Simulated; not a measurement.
# Starting-point dependence of the GW gap of B2O3 (P3_121), part 2 of 2

Aim: G0W0 for B2O3 (P3_121) on several starting functionals, at one mesh, band count and screening cutoff.

G0W0 on several functionals, plane waves, PAW. Known limits of the many-body steps: not at the basis limit; coarse k mesh.

So far. Step 2 (G0W0 on LDA): The gap on the mesh goes from 6.33 eV to 9.33 eV, a correction of +3.00 eV. Between the two edge states, bare exchange in place of the xc potential would open the gap by 11.79 eV, and correlation takes back 8.79 eV.

In doubt: masses and optical values from hybrid runs of this build are listed as unsure (steps 3, 4), which bears on the screening that GW takes from such a start.

## Step 3: G0W0 on HSE06

The same correction from a different start measures what one shot leaves open.

This step: G0W0 on HSE06, plane waves, PAW; PAW set soft_1.

input.yaml

```yaml
crystal:
  lattice:
    - [4.3358, 0.0, 0.0]
    - [-2.1679, 3.7549129457, 0.0]
    - [0.0, 0.0, 8.3397]
  atoms:
    - { symbol: B, position: [0.3954, 0.2299, 0.2244] }
    - { symbol: B, position: [0.7701, 0.1655, 0.5577333333] }
    - { symbol: B, position: [0.8345, 0.6046, 0.8910666667] }
    - { symbol: B, position: [0.2299, 0.3954, 0.7756] }
    - { symbol: B, position: [0.1655, 0.7701, 0.4422666667] }
    - { symbol: B, position: [0.6046, 0.8345, 0.1089333333] }
    - { symbol: O, position: [0.6009, 0.1477, 0.1282] }
    - { symbol: O, position: [0.8523, 0.4532, 0.4615333333] }
    - { symbol: O, position: [0.5468, 0.3991, 0.7948666667] }
    - { symbol: O, position: [0.1477, 0.6009, 0.8718] }
    - { symbol: O, position: [0.4532, 0.8523, 0.5384666667] }
    - { symbol: O, position: [0.3991, 0.5468, 0.2051333333] }
    - { symbol: O, position: [0.1607, 0.0, 0.3333333333] }
    - { symbol: O, position: [0.0, 0.1607, 0.6666666667] }
    - { symbol: O, position: [0.8393, 0.8393, 0.0] }
kpoints:
  mp_grid: { grid: [6, 6, 2] }
hamiltonian:
  xc: hse06
  pseudopotentials: { kind: paw, paw: { folder: soft_1 } }
scf:
  occupations: { method: fixed }
gw:
  n_empty_bands: 346
  ecut_chi: 108
  qp_bands: [v4, c4]
  qp_kpoints: band_edges
  screening: { model: contour_deformation }
```

The run is started by

```
> dft run input.yaml --threads 3 --pin off --max-ram 92160MiB --backend cuda --events-out ev --progress --plain --runs-dir out --devices 1 --max-vram 13GiB
```

Numbers of over 12 decimals in the logs are rounded to 6 here.

The log of the run:

```text
GPUs: using 1 of 1 available (devices: 1).
[...]
davidson cushion auto → on  (no smearing: the cushion is to keep the highest requested band from converging to the state above it; pin scf.eigensolver.cushion to override)
[...]
GPU FFT provider: cuFFT
GPU libraries: cuBLAS 13.8.2, cuFFT 12.4.0, cuSOLVER 12.3.4
Crystal: 15 atoms, lattice volume = 135.775 Å³
Basis set: ecut = 420 eV, 2685 PW (Γ)
Bands: 51, of which v1, the nominal top of the filled ones, is band 36 counted from 1 (35 counted from 0)
Symmetry: 6 space group operations
[...]
k-points: 14 of 72 (time reversal used)
[...]
GPU buffer pool allocated for 54000 grid points (all kernels)
[...]
SCF iter   1: F=—  HF=-6061.484152 eV  |F-HF|=—  |Δ(HF+E_count)|=         —  Δρ=1.37e-1  dr2=2.05e1  ethr=1.00e-1  ⟨swp⟩=5.1  Hψ=2577  notcnv=0
[...]
SCF iter   5: F=-6055.671059 eV  HF=-6055.672145 eV  |F-HF|=1.09e-3  |Δ(HF+E_count)|=   2.89e-3  Δρ=1.27e-3  dr2=1.47e-3  ethr=2.46e-5  ⟨swp⟩=3.0  Hψ=1655  notcnv=0
SCF 1 stopped early in 5 iterations: F = -6055.671059 eV  dr2 = 1.47e-3
[...]
GPU FFT provider: cuFFT
GPU libraries: cuBLAS 13.8.2, cuFFT 12.4.0, cuSOLVER 12.3.4
[...]
GPU buffer pool allocated for 54000 grid points (all kernels)
[...]
Frozen-core exchange: fock
[...]
Internal energy: -6055.337333 eV  (E = F + TS)
E sigma→0 (E₀):  -6055.337333 eV
Fermi energy:    1.307344 eV
[...]
--- Band table (eV; the first three rows and the last of 14) ---
  k-point 0: bands = [... 32 lower, 0.8162, 0.8162, 0.9769, 1.1057, 9.9301, 10.2007, 10.2007, 10.7913, ... 6 higher]
  k-point 1: bands = [... 32 lower, 0.8169, 0.8169, 1.0759, 1.0759, 9.8323, 9.8323, 10.6837, 11.7852, ... 6 higher]
  k-point 2: bands = [... 32 lower, 0.6984, 0.7800, 1.0655, 1.1847, 10.0287, 10.4039, 10.5507, 11.2895, ... 6 higher]
  k-point 13: bands = [... 32 lower, 0.9095, 0.9632, 1.2246, 1.2246, 10.5911, 11.6223, 11.6223, 12.7752, ... 6 higher]
  guard bands above this table: 5 of the run's 51 bands. The solve was not asked for them (output.publish_guard_bands: true or output.eigenvalues: true publishes all)
[...]
0    33      0.8162   -26.8132     4.0685   -22.0935  0.8284     0.1623     0.1650  root
     0    34      0.8162   -26.8132     4.0685   -22.0935  0.8284     0.1623     0.1650  root
     0    35      0.9769   -26.5974     3.9845   -21.9888  0.8280     0.3502     0.3528  root
     0    36      1.1057   -26.0905     3.7956   -21.6718  0.8287     0.4802     0.4826  root
     0    37      9.9301    -7.9105    -3.7984   -12.9128  0.8624    11.1409    11.1340  root
     0    38     10.2007    -7.0231    -3.9556   -12.1256  0.8643    11.3539    11.3476  root
     0    39     10.2007    -7.0231    -3.9556   -12.1256  0.8643    11.3539    11.3476  root
     0    40     10.7913    -7.1558    -3.5956   -11.5022  0.8798    11.5445    11.5421  root
[...]
13    37     10.5911    -7.0862    -3.9819   -12.2337  0.8623    11.7637    11.7568  root
    13    38     11.6223    -7.5175    -4.1929   -12.9810  0.8549    12.9021    12.8929  root
    13    39     11.6223    -7.5175    -4.1929   -12.9810  0.8549    12.9021    12.8929  root
    13    40     12.7752    -8.4246    -4.1285   -13.8821  0.8501    14.1151    14.1041  root
[key lines of the parts left out:]
Free energy (F): -6055.337333 eV
```

It took 86 s on 1 × NVIDIA H100 80GB HBM3 (shared by 6 runs) with 3 threads of AMD EPYC 7R13 (Zen 3), shared host; peak memory 2.4 GiB; 1.7 min of CPU time.

Numbers from this step:

* bands summed: 382
* RPA ε∞ on this mesh (eigenvalues): 2.358, 2.413, 2.413
* plane waves in the screening matrix: 339
* q-points in the mesh: 72
* G0W0 gap on the mesh: 10.25 eV
* k of the valence top: 0.1667, 0.3333, -0.5
* k of the conduction bottom: 0, 0, -0.5
* starting gap on the mesh: 8.525 eV
* Z at the valence top: 0.8288
* Z at the conduction bottom: 0.8650
* least direct G0W0 gap on the computed points: 10.53 eV

Against the run with 6×6×2 mesh, 346 empty bands, screening to 108 eV, PAW set soft_1 files on LDA, the gap moves by +0.92 eV, while the start moved by +2.20 eV.

## Step 4: G0W0 on PBE0

This step: G0W0 on PBE0, plane waves, PAW; PAW set soft_1.

input.yaml, as its differences from that of step 3:

```diff
@@ -24,3 +24,3 @@
 hamiltonian:
-  xc: hse06
+  xc: pbe0
   pseudopotentials: { kind: paw, paw: { folder: soft_1 } }
```

The log of the run:

```text
GPUs: using 1 of 1 available (devices: 1).
[...]
GPU FFT provider: cuFFT
GPU libraries: cuBLAS 13.8.2, cuFFT 12.4.0, cuSOLVER 12.3.4
Crystal: 15 atoms, lattice volume = 135.775 Å³
Basis set: ecut = 420 eV, 2685 PW (Γ)
Bands: 51, of which v1, the nominal top of the filled ones, is band 36 counted from 1 (35 counted from 0)
Symmetry: 6 space group operations
[...]
k-points: 14 of 72 (time reversal used)
[...]
0    39     10.5833    -7.0055    -3.8518   -11.7241  0.8709    11.4533    11.4502  root
     0    40     11.1438    -7.1514    -3.5022   -11.1423  0.8854    11.6333    11.6325  root
[...]
13    37     10.9755    -7.0690    -3.8748   -11.8303  0.8691    11.8654    11.8620  root
    13    38     12.0145    -7.5060    -4.0751   -12.5762  0.8622    13.0145    13.0096  root
    13    39     12.0145    -7.5060    -4.0751   -12.5762  0.8622    13.0145    13.0096  root
    13    40     13.1656    -8.4152    -4.0022   -13.4764  0.8579    14.2305    14.2245  root
[key lines of the parts left out:]
Free energy (F): -6056.385525 eV
Fermi energy:    0.901125 eV
```

It took 78 s on 1 × NVIDIA H100 80GB HBM3 (shared by 6 runs) with 3 threads; peak memory 2.4 GiB; 89 s of CPU time.

This step gave:

| Quantity | Value |
| --- | --- |
| bands summed | 382 |
| RPA ε∞ on this mesh (eigenvalues) | 2.293, 2.345, 2.345 |
| plane waves in the screening matrix | 339 |
| G0W0 gap on the mesh | 10.48 eV |
| k of the valence top | 0.1667, 0.3333, -0.5 |
| k of the conduction bottom | 0, 0, -0.5 |
| starting gap on the mesh | 9.313 eV |
| least direct G0W0 gap on the computed points | 10.76 eV |

Against the run with 6×6×2 mesh, 346 empty bands, screening to 108 eV, PAW set soft_1 files on HSE06, the gap moves by +0.23 eV, while the start moved by +0.79 eV.

## Step 5: The starts together

All on the 6×6×2 mesh with 346 empty bands and screening to 108 eV. Times are wall times on 1 × NVIDIA H100 80GB HBM3 (shared by 6 runs) with 3 threads of AMD EPYC 7R13 (Zen 3), shared host, good to a factor of about two.

```
start  starting gap (eV)  shift (eV)  G0W0 gap (eV)  RPA ε∞ (harmonic mean)  Z (valence, conduction)  time
  LDA               6.33       +3.00           9.33                    2.82               0.79, 0.83  25 s
HSE06               8.52       +1.73          10.25                    2.39               0.83, 0.87  86 s
 PBE0               9.31       +1.16          10.48                    2.33               0.84, 0.87  78 s
```

The parts of the quasiparticle energy at the two band edges (eV; QP = start + Σx + Σc − Vxc):

```
  run               edge  start      Σx     Σc     Vxc     Z     QP
  LDA        valence top   2.35  -27.01   4.55  -21.25  0.79   1.13
  LDA  conduction bottom   8.67   -7.86  -4.24  -13.89  0.83  10.46
HSE06        valence top   1.31  -27.06   4.02  -22.46  0.83   0.73
HSE06  conduction bottom   9.83   -7.20  -3.88  -12.23  0.86  10.98
 PBE0        valence top   0.90  -27.06   3.89  -22.87  0.84   0.60
 PBE0  conduction bottom  10.21   -7.19  -3.78  -11.83  0.87  11.08
```

For a hybrid start, Vxc holds its share of exact exchange.

## Step 6: What came out

```
G0W0@LDA     : 9.33 eV (start 6.33 eV)
G0W0@HSE06   : 10.25 eV (start 8.52 eV)
G0W0@PBE0    : 10.48 eV (start 9.31 eV)
known limits : not at the basis limit; coarse k mesh
```

What this shows: The starting gaps span 2.98 eV and the G0W0 gaps 1.15 eV. Between LDA and PBE0, 1.15 eV of the 2.98 eV survives, 39 %. PBE0 screens less than LDA (ε∞ 2.33 against 2.82). Of the 1.15 eV by which its G0W0 gap is higher, the correlation part gives +1.12 eV, and exchange with the one-particle terms, which follow the orbitals, +0.03 eV. The smallest correction, +1.16 eV, is on PBE0, the start nearest to reproducing itself. Bands and cutoff are finite, so the gap is not at the basis limit. The miss can reach some tenths of an eV and take either sign; the mesh is an error of its own. The 6×6×2 mesh is coarse for this cell (its supercell is 17 Å along the shortest edge). The RPA ε∞ on it, from the LDA start, is 2.78 and 2.84; such meshes misread the long-range screening, most where the gap is narrow.

[Paths, hosts, dates, memory and timing lines, banners, echoed tables and standing remarks are left out of the program output.]

[Logs are printed without paths, hosts, clocks, repeated set-up lines and the standing remarks that a program may print on its own settings, such as how far it seeks lower states.]

[Runs of the session that timed out or met a known fault of the program may be left out.]

[Cells called generated may have been cut or substituted from an entry of the Crystallography Open Database or the Materials Project.]

[Hosts, paths, dates, database ids (printed as entryN), source tags and the programs' standing remarks are cut or masked in the printed files.]
